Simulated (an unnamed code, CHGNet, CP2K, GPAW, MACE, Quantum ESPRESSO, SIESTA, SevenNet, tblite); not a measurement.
**GPAW runs on Pnnm (COD entry) AlH3, size series (24 atoms)**

Wanted: GPAW inputs and outputs for Pnnm (COD entry) AlH3, size series (24 atoms), checked against a plane-wave reference.

Main program and level: GPAW 26.7.0; the method is named at each step.

## Step 1: The starting structure

The cell holds 24 atoms: 6 Al and 18 H. Its edges and angles: a = 5.381 Å, b = 7.356 Å, c = 5.775 Å, α = 90.0°, β = 90.0°, γ = 90.0°. It derives from AlH3 (Pnnm (measured, COD)), repeated 1×1×1. Pnnm (COD entry) AlH3 (cell 5.381, 7.356, 5.775, 90, 90, 90), 1 x 1 x 1 conventional cells; ideal positions. Then every atom was moved at random, 0.05 Å r.m.s. a Cartesian component (hydrogen 0.6 of that).

The yardstick, on the same geometry:

- method: Kohn-Sham DFT, PBE, PAW, plane waves (unnamed code); cutoff 420 eV, Γ point, fermi-dirac smearing of 0.05 eV; PAW set soft_2
- r.m.s. force component: 0.697 eV/Å
- longest force: 2.868 eV/Å
- pressure: 0.3004 GPa
- gap (highest filled to lowest empty level): 3.676 eV
- SCF cycles: 6
- time: 0.87 s on 8 threads of Arm Neoverse V2, shared host
- CPU time: 2.2 s

## Step 2: PBE, LCAO dzp, h 0.2 Å

Method: Kohn-Sham DFT, PBE, PAW, atomic orbitals (dzp).

run.py

```python
import numpy as np
from ase.io import read
from gpaw import GPAW, FermiDirac

atoms = read("structure.xyz")
atoms.calc = GPAW(
    mode="lcao",
    basis="dzp",
    h=0.2,
    xc="PBE",
    kpts={"size": (1, 1, 1), "gamma": True},
    occupations=FermiDirac(0.05),
    maxiter=200,
    symmetry={"point_group": False},
    txt="gpaw.txt",
)
energy = atoms.get_potential_energy(force_consistent=True)
forces = atoms.get_forces()
print(f"energy {energy:.6f} eV")
print("forces (eV/A)")
for i, (a, f) in enumerate(zip(atoms, forces)):
    print(f"{i:4d} {a.symbol:2s} {f[0]:10.5f} {f[1]:10.5f} {f[2]:10.5f}")
print(f"Fermi level {atoms.calc.get_fermi_level():.4f} eV")
for k in range(len(atoms.calc.get_ibz_k_points())):
    for s in range(atoms.calc.get_number_of_spins()):
        e = atoms.calc.get_eigenvalues(kpt=k, spin=s)
        n = np.searchsorted(e, atoms.calc.get_fermi_level())
        print(f"k {k} spin {s} levels about the Fermi level:", np.round(e[max(n - 6, 0):n], 4).tolist(), "|", np.round(e[n:n + 6], 4).tolist())
```

structure.xyz

```xyz
24
Lattice="5.38060 0.00000 0.00000 0.00000 7.35550 0.00000 0.00000 0.00000 5.77510" Properties=species:S:1:pos:R:3 pbc="T T T"
Al 0.03062 7.31791 2.93375
Al 2.69950 3.72681 0.06047
Al 4.27220 0.67428 5.72774
Al 1.03652 6.66291 5.71013
Al 3.79182 4.28679 2.94894
Al 1.57555 3.15529 2.88790
H 5.37995 3.67621 2.90944
H 2.70983 0.00758 0.04147
H 4.08985 0.55850 1.85386
H 1.28268 6.79516 1.78820
H 3.99865 4.23684 1.09219
H 1.38217 3.11322 1.06724
H 1.29134 6.77971 4.00059
H 4.06397 0.53607 3.94699
H 1.37964 3.11682 4.65912
H 4.01748 4.24729 4.69308
H 0.54656 0.99034 5.74778
H 4.80240 6.45114 0.03211
H 2.18307 4.61646 2.85971
H 3.15615 2.75574 2.89136
H 3.35416 2.03497 0.02668
H 2.04613 5.31942 0.02073
H 4.72901 5.65998 2.91348
H 0.65224 1.67683 2.89038
```

On the command line:

```sh
OMP_NUM_THREADS=1 python run.py > output.txt
```

Numbers of over 12 decimals in the logs are rounded to 6 here.

Output:

```text
energy -80.373683 eV
forces (eV/A)
   0 Al   -0.44746    0.65098   -0.81057
   1 Al   -0.13510   -0.62516   -0.42693
   2 Al   -1.19493    0.37522    0.53973
   3 Al    2.00643    0.56152    0.85185
   4 Al    1.67915    0.50954   -0.24953
   5 Al   -2.00543   -2.05347    0.04504
   6 H    -0.25780    0.08753   -0.03027
   7 H    -0.48388   -0.26668   -0.09867
   8 H     0.73068   -0.08497   -0.72008
   9 H    -0.61177   -0.10094   -0.57848
  10 H    -0.54524    0.05948    0.60906
  11 H     0.63690    0.12076    0.52107
  12 H    -0.37389   -0.11870    0.31350
  13 H     0.62527   -0.01455    0.54388
  14 H     0.87639    0.22692   -0.11724
  15 H    -0.76399   -0.07085   -0.23291
  16 H     0.29367    0.24579   -0.02180
  17 H    -0.43379   -1.07430   -0.05313
  18 H    -0.33904    1.71579   -0.00452
  19 H     0.81359   -0.95790   -0.00840
  20 H     0.50123    0.48650   -0.05029
  21 H    -0.76743    0.12873   -0.04606
  22 H    -0.60393    0.36717    0.00782
  23 H     0.79796   -0.15222    0.03625
Fermi level 1.1325 eV
k 0 spin 0 levels about the Fermi level: [-1.7712, -1.3636, -1.0358, -0.8148, -0.541, -0.0588] | [3.5413, 3.6627, 4.1996, 4.9491, 5.4739, 5.5569]
```

gpaw.txt:

```text
Input parameters:
  mode=LCAO(),
  basis={'default': 'dzp'},
  h=0.2,
  kpts=MonkhorstPack(size=(1, 1, 1), gamma=True),
  maxiter=200,
  occupations=Occupations(name='fermi-dirac', width=0.05, fixmagmom=False),
  symmetry=Symmetry(point_group=False),
  xc=XC(name='PBE')
Unit cell  # Å
| periodic |        x |        y |        z |  lengths |    angles |
|----------|----------|----------|----------|----------|-----------|
|      yes | 5.380600 | 0.000000 | 0.000000 | 5.380600 | 90.000000 |
|      yes | 0.000000 | 7.355500 | 0.000000 | 7.355500 | 90.000000 |
|      yes | 0.000000 | 0.000000 | 5.775100 | 5.775100 | 90.000000 |
Number of symmetries: 1
Symmetry operations  # r_c * U_cc + t_c -> r_c
|   | kind |            matrix            |
|---|------|------------------------------|
| 0 |  E   |  1, 0, 0,  0, 1, 0,  0, 0, 1 |
BZ-sampling:
  Number of BZ points: 1
  Number of IBZ points: 1
  Monkhorst-Pack size: [1, 1, 1]
  Monkhorst-Pack shift: [0, 0, 0]
K-points  # in reciprocal-cell coordinates
|   |                                coordinates |     weight |
|---|--------------------------------------------|------------|
| 0 | (  0.00000000,   0.00000000,   0.00000000) | 1.00000000 |
basis functions: 168
Spin-components: 1 (collinear spins)
Bands:           26
Projectors:      84
Spin-degeneracy: 2
Datatype:        <class 'float'>
Parallelization:
  kpt:    1
  domain: 1
  band:   1
Density:
  Valence electrons: 36.0
  Components: 1
  Grid points: [28 36 28]
  Charge: 0.0  # |e|
Potential:
  Grid points: [28 36 28]
species:
  Al:
    name:    Aluminium
    Z:       13.0
    valence: 3
    core:    10
    LCAO basis set for Al:
      Name: dzp
      Number of radial functions: 5
      Number of spherical harmonics: 13
        l=0, rc=7.8750 Bohr: 3s-sz confined orbital
        l=1, rc=10.4219 Bohr: 3p-sz confined orbital
        l=0, rc=4.6094 Bohr: 3s-dz split-valence wave
        l=1, rc=6.2812 Bohr: 3p-dz split-valence wave
        l=2, rc=10.4219 Bohr: d-type Gaussian polarization
      Number of RI-basis functions 0
  H:
    name:    Hydrogen
    Z:       1.0
    valence: 1
    core:    0
    LCAO basis set for H:
      Name: dzp
      Number of radial functions: 3
      Number of spherical harmonics: 5
        l=0, rc=6.4219 Bohr: 1s-sz confined orbital
        l=0, rc=3.6094 Bohr: 1s-dz split-valence wave
        l=1, rc=6.4219 Bohr: p-type Gaussian polarization
      Number of RI-basis functions 0
Reference energy: -39845.362510  # eV
eigensolver:
density mixing:
  MSR1-Mixer
occupation numbers:
  Fermi-Dirac:
    width: 0.0500  # eV
FastPoissonSolver using
    Stencil: 6*3+1=19 point O(h^6) finite-difference Laplacian
xc functional:
  name: PBE with 2 nearest neighbor stencil
interpolation: tri-quintic # 5. degree polynomial
convergence criteria:
- Maximum [total energy] change in last 3 cyles: 0.0005 eV / valence electron
- Maximum integral of absolute [dens]ity change: 0.0001 electrons / valence electron
- Maximum integral of absolute [eigenst]ate change: 4e-08 eV^2 / valence electron
maximum number of iterations: 200
SCF iterations
|iter     |      energy | eigst |  dens |
|---------|-------------|-------|-------|
|iter:   1|  -83.595276 |      c|       |
|iter:   2|  -83.160091 |      c| -0.54 |
|iter:   3|  -80.418622 |      c| -0.57 |
|iter:   4|  -80.369275 |      c| -1.23 |
|iter:   5|  -80.372993 |      c| -1.99 |
|iter:   6|  -80.373636c|      c| -2.44 |
|iter:   7|  -80.373680c|      c| -3.03 |
|iter:   8|  -80.373683c|      c| -3.60 |
|iter:   9|  -80.373683c|      c| -4.33c|
Converged in 9 steps
Energy contributions relative to reference atoms: (reference = -39845.362510)
Energy contributions:
  Kinetic:          63.462494
  Coulomb:         -60.381787
  Zero:             -0.354898
  External:          0.000000
  Xc:              -83.099492
  Entropy:          -0.000000
  Spinorbit:         0.000000
  ----------------------------
  Free energy:     -80.373683
  Extrapolated:    -80.373683
dipole moment: (-6.726256, 8.476461, 1.398039)  # |e|*Ang
Fermi level: 1.133
Eigenvalues  # (at kpt = [0.000, 0.000, 0.000])
| band index |      eig [eV] | occ [0-2] |
|------------|---------------|-----------|
|          0 |        -8.682 |     2.000 |
|        ... |               |           |
|         10 |        -2.653 |     2.000 |
|         11 |        -2.568 |     2.000 |
|         12 |        -1.771 |     2.000 |
|         13 |        -1.364 |     2.000 |
|         14 |        -1.036 |     2.000 |
|         15 |        -0.815 |     2.000 |
|         16 |        -0.541 |     2.000 |
|         17 |        -0.059 |     2.000 |
|         18 |         3.541 |     0.000 |
|         19 |         3.663 |     0.000 |
|         20 |         4.200 |     0.000 |
|         21 |         4.949 |     0.000 |
|         22 |         5.474 |     0.000 |
|         23 |         5.557 |     0.000 |
|         24 |         6.492 |     0.000 |
|         25 |         6.621 |     0.000 |
Gap: 3.600 eV
Transition (v -> c):
  (s=0, k=0, n=17, [0.00, 0.00, 0.00]) -> (s=0, k=0, n=18, [0.00, 0.00, 0.00])
No difference between direct/indirect transitions
```

Banners, paths, timers and routine set-up lines are dropped from the logs unmarked, and long logs keep their key lines alone; longer cuts are marked.

Numbers from this run, and their distance from the reference:

```yaml
r_m_s_force_component: 0.6924 eV/Å
r_m_s_difference_of_force_components: 46.31 meV/Å
longest_difference_of_force_vectors: 123.2 meV/Å
force_difference_over_r_m_s_force: 6.645 %
slope_of_forces_against_the_reference_s: 0.9913
correlation_of_force_components: 0.9978
spacing_of_highest_filled_and_lowest_empty_level: 3.6 eV
gap_difference: -0.0755 eV
```

Length of the force difference by element (eV/Å):

| element | atoms | mean | most |
| --- | --- | --- | --- |
| Al | 6 | 0.052 | 0.063 |
| H | 18 | 0.080 | 0.12 |

Levels nearest the highest filled one (eV from it): -1.71, -1.30, -0.98, -0.76, -0.48, 0.00, 3.60, 3.72, 4.26, 5.01, 5.53, 5.62.

Local excerpt of 12 atoms (numbers count through the whole input) about Al6, which bears the longest force; x, y, z are measured from there.

| atom | x | y | z | distance (Å) | bonds | Fx | Fy | Fz (eV/Å) |
| --- | --- | --- | --- | --- | --- | --- | --- | --- |
| Al6 | 0.00 | 0.00 | 0.00 | 0.00 | 6 | -2.01 | -2.05 | 0.05 |
| H19 | 0.61 | 1.46 | -0.03 | 1.58 | 2 | -0.34 | 1.72 | 0.00 |
| H20 | 1.58 | -0.40 | 0.00 | 1.63 | 2 | 0.81 | -0.96 | -0.01 |
| H7 | -1.58 | 0.52 | 0.02 | 1.66 | 2 | -0.26 | 0.09 | -0.03 |
| H24 | -0.92 | -1.48 | 0.00 | 1.74 | 2 | 0.80 | -0.15 | 0.04 |
| H15 | -0.20 | -0.04 | 1.77 | 1.78 | 2 | 0.88 | 0.23 | -0.12 |
| H12 | -0.19 | -0.04 | -1.82 | 1.83 | 2 | 0.64 | 0.12 | 0.52 |
| Al5 | 2.22 | 1.13 | 0.06 | 2.49 | 6 | 1.68 | 0.51 | -0.25 |
| Al2 | 1.12 | 0.57 | -2.83 | 3.10 | 6 | -0.14 | -0.63 | -0.43 |
| H11 | 2.42 | 1.08 | -1.80 | 3.20 | 2 | -0.55 | 0.06 | 0.61 |
| Al2 | 1.12 | 0.57 | 2.95 | 3.21 | 6 | -0.14 | -0.63 | -0.43 |
| H16 | 2.44 | 1.09 | 1.81 | 3.23 | 2 | -0.76 | -0.07 | -0.23 |

Atoms are counted from 1 here, from 0 in the log.

Forces lie 6.6 % from the reference's.

## Step 3: PBE, plane waves 450 eV

Method: Kohn-Sham DFT, PBE, PAW, plane waves.

Changes to run.py since step 2:

```diff
@@ -2,3 +2,3 @@
 from ase.io import read
-from gpaw import GPAW, FermiDirac
+from gpaw import GPAW, FermiDirac, PW
 
@@ -6,5 +6,3 @@
 atoms.calc = GPAW(
-    mode="lcao",
-    basis="dzp",
-    h=0.2,
+    mode=PW(450),
     xc="PBE",
@@ -14,2 +12,3 @@
     symmetry={"point_group": False},
+    nbands=30,
     txt="gpaw.txt",
@@ -22,2 +21,6 @@
     print(f"{i:4d} {a.symbol:2s} {f[0]:10.5f} {f[1]:10.5f} {f[2]:10.5f}")
+stress = -atoms.get_stress(voigt=False) * 160.21766
+print("stress (GPa, compression positive)")
+for row in stress:
+    print(" ".join(f"{x:10.4f}" for x in row))
 print(f"Fermi level {atoms.calc.get_fermi_level():.4f} eV")
```

structure.xyz is that of step 2.

Output:

```text
energy -82.066426 eV
forces (eV/A)
   0 Al   -0.44983    0.61869   -0.80161
   1 Al   -0.13556   -0.59961   -0.41504
   2 Al   -1.24170    0.34604    0.52666
   3 Al    2.08082    0.55821    0.84358
   4 Al    1.75414    0.50546   -0.24579
   5 Al   -2.06505   -2.04640    0.04230
   6 H    -0.25752    0.09583   -0.03432
   7 H    -0.48311   -0.26423   -0.10138
   8 H     0.79207   -0.10950   -0.73224
   9 H    -0.66687   -0.07256   -0.60282
  10 H    -0.62197    0.02695    0.64531
  11 H     0.70577    0.15362    0.53977
[...]
19 H     0.78325   -0.89961   -0.00971
  20 H     0.50012    0.54570   -0.05560
  21 H    -0.76641    0.04983   -0.05758
  22 H    -0.60759    0.42144    0.00998
  23 H     0.80962   -0.19554    0.03987
stress (GPa, compression positive)
    4.0037    -0.8509    -0.1468
   -0.8509     2.8831    -0.1350
   -0.1468    -0.1350    -6.8856
Fermi level 1.1844 eV
k 0 spin 0 levels about the Fermi level: [-1.7797, -1.3667, -1.0375, -0.82, -0.5626, -0.0962] | [3.565, 3.6755, 4.1512, 4.8679, 5.1684, 5.3415]
```

gpaw.txt:

```text
Input parameters:
  mode=PW(ecut=450.000000),
  kpts=MonkhorstPack(size=(1, 1, 1), gamma=True),
  maxiter=200,
  nbands=30,
  occupations=Occupations(name='fermi-dirac', width=0.05, fixmagmom=False),
  symmetry=Symmetry(point_group=False),
  xc=XC(name='PBE')
Diagonalizing LCAO Hamiltonian
Converting LCAO to pw mode
      .------------.
     /| Al         |
    / |            |
   /  Al H    H    |
  /H  H            |
 *    |  H  Al  H  |
 |    |Al    Al H  |
 |  H .---HH-------.
 |   /    H   H  H/
 |  / H   AH     /
 | /            /
 |/       H    /
[... lines left out ...]
  Converge bands: occupied
[... lines left out ...]
  Fermi-Dirac:
[... lines left out ...]
convergence criteria:
- Maximum [total energy] change in last 3 cyles: 0.0005 eV / valence electron
[... lines left out ...]
Converged in 9 steps
[... lines left out ...]
Energy contributions:
  Kinetic:          78.008927
  Coulomb:         -75.242321
  Zero:             -0.069486
  External:          0.000000
  Xc:              -84.763546
  Entropy:          -0.000000
  Spinorbit:         0.000000
  ----------------------------
  Free energy:     -82.066426
  Extrapolated:    -82.066426
dipole moment: (-6.720082, 8.465140, 1.385385)  # |e|*Ang
Fermi level: 1.184
Eigenvalues  # (at kpt = [0.000, 0.000, 0.000])
| band index |      eig [eV] | occ [0-2] |
|------------|---------------|-----------|
|          0 |        -8.643 |     2.000 |
|        ... |               |           |
|         10 |        -2.643 |     2.000 |
|         11 |        -2.560 |     2.000 |
[...]
|        ... |               |           |
[...]
Gap: 3.661 eV
Transition (v -> c):
  (s=0, k=0, n=17, [0.00, 0.00, 0.00]) -> (s=0, k=0, n=18, [0.00, 0.00, 0.00])
No difference between direct/indirect transitions
Stress tensor  # eV/Ang^3
|         x |         y |        z |
|-----------|-----------|----------|
[...]
|  0.005311 | -0.017995 | 0.000843 |
|  0.000916 |  0.000843 | 0.042976 |
```

Against the reference:

- r.m.s. force component: 0.7037 eV/Å
- r.m.s. difference of force components: 15.21 meV/Å
- longest difference of force vectors: 61.13 meV/Å
- force difference over r.m.s. force: 2.183 %
- slope of forces against the reference's: 1.009
- correlation of force components: 0.9998
- gap (highest filled to lowest empty level): 3.661 eV
- gap difference: -0.0144 eV
- pressure: 0.0004 GPa
- pressure difference: -0.3 GPa

Against the first run (6.6 %), the force difference from the reference is 2.2 %.

## Step 4: PBE, LCAO sz(dzp), h 0.2 Å

Method: Kohn-Sham DFT, PBE, PAW, atomic orbitals (sz(dzp)).

Changes to run.py since step 3:

```diff
@@ -2,3 +2,3 @@
 from ase.io import read
-from gpaw import GPAW, FermiDirac, PW
+from gpaw import GPAW, FermiDirac
 
@@ -6,3 +6,5 @@
 atoms.calc = GPAW(
-    mode=PW(450),
+    mode="lcao",
+    basis="sz(dzp)",
+    h=0.2,
     xc="PBE",
@@ -12,3 +14,2 @@
     symmetry={"point_group": False},
-    nbands=30,
     txt="gpaw.txt",
@@ -21,6 +22,2 @@
     print(f"{i:4d} {a.symbol:2s} {f[0]:10.5f} {f[1]:10.5f} {f[2]:10.5f}")
-stress = -atoms.get_stress(voigt=False) * 160.21766
-print("stress (GPa, compression positive)")
-for row in stress:
-    print(" ".join(f"{x:10.4f}" for x in row))
 print(f"Fermi level {atoms.calc.get_fermi_level():.4f} eV")
```

structure.xyz is that of step 3.

Output:

```text
energy -69.580584 eV
forces (eV/A)
   0 Al   -0.39150    0.67549   -1.35383
   1 Al   -0.10490   -0.63987   -0.54287
   2 Al   -3.49829    2.04640    0.83225
   3 Al    4.40471   -1.20873    1.19358
   4 Al    4.35032    2.17968   -0.27230
   5 Al   -4.75632   -3.66251    0.04327
[...]
21 H    -0.93183    0.15029   -0.07511
  22 H    -0.70597    0.32085    0.05647
  23 H     0.88546   -0.04633    0.06640
Fermi level 1.2840 eV
k 0 spin 0 levels about the Fermi level: [-2.1657, -1.632, -1.3527, -1.039, -0.5317, -0.0348] | [3.0057, 3.0985, 4.1584, 5.8291, 6.7736, 7.6186]
```

gpaw.txt:

```text
Input parameters:
  mode=LCAO(),
  basis={'default': 'sz(dzp)'},
  h=0.2,
  kpts=MonkhorstPack(size=(1, 1, 1), gamma=True),
  maxiter=200,
  occupations=Occupations(name='fermi-dirac', width=0.05, fixmagmom=False),
  symmetry=Symmetry(point_group=False),
  xc=XC(name='PBE')
Unit cell  # Å
| periodic |        x |        y |        z |  lengths |    angles |
[... lines left out ...]
  Fermi-Dirac:
[... lines left out ...]
convergence criteria:
- Maximum [total energy] change in last 3 cyles: 0.0005 eV / valence electron
[... lines left out ...]
Converged in 8 steps
[... lines left out ...]
  Spinorbit:         0.000000
  ----------------------------
  Free energy:     -69.580584
  Extrapolated:    -69.580584
dipole moment: (-6.830990, 8.589207, 1.601830)  # |e|*Ang
Fermi level: 1.284
Eigenvalues  # (at kpt = [0.000, 0.000, 0.000])
| band index |      eig [eV] | occ [0-2] |
|------------|---------------|-----------|
|          0 |        -9.338 |     2.000 |
|        ... |               |           |
|         10 |        -2.863 |     2.000 |
|         11 |        -2.794 |     2.000 |
[...]
|         24 |         8.115 |     0.000 |
|         25 |         8.325 |     0.000 |
Gap: 3.040 eV
Transition (v -> c):
  (s=0, k=0, n=17, [0.00, 0.00, 0.00]) -> (s=0, k=0, n=18, [0.00, 0.00, 0.00])
No difference between direct/indirect transitions
```

Against the reference:

```
r.m.s. force component                           : 1.33 eV/Å
r.m.s. difference of force components            : 774.9 meV/Å
longest difference of force vectors              : 3176 meV/Å
force difference over r.m.s. force               : 111.2 %
slope of forces against the reference's          : 1.702
correlation of force components                  : 0.8921
gap (highest filled to lowest empty level) : 3.041 eV
gap difference                                   : -0.6351 eV
```

This is a coarse setting, run to see what it loses.

Against the first run (6.6 %), the force difference from the reference is 111 %, with 42 basis functions against 168: the smaller basis costs accuracy.

The difference per atom is largest on Al (2.1 eV/Å on average, against 0.47 on H).

[end of part 1 of 2]

[Also dropped from logs without a mark: logging warnings of Python, and SIESTA's first energy breakdown and zero terms.]

[Logs are printed without paths, hosts, clocks, repeated set-up lines and the standing remarks that a program may print on its own settings, such as how far it seeks lower states.]

[Hosts, paths, dates, database ids (printed as entryN), source tags and the programs' standing remarks are cut or masked in the printed files.]

[This study's Quantum ESPRESSO runs used version 7.5.]
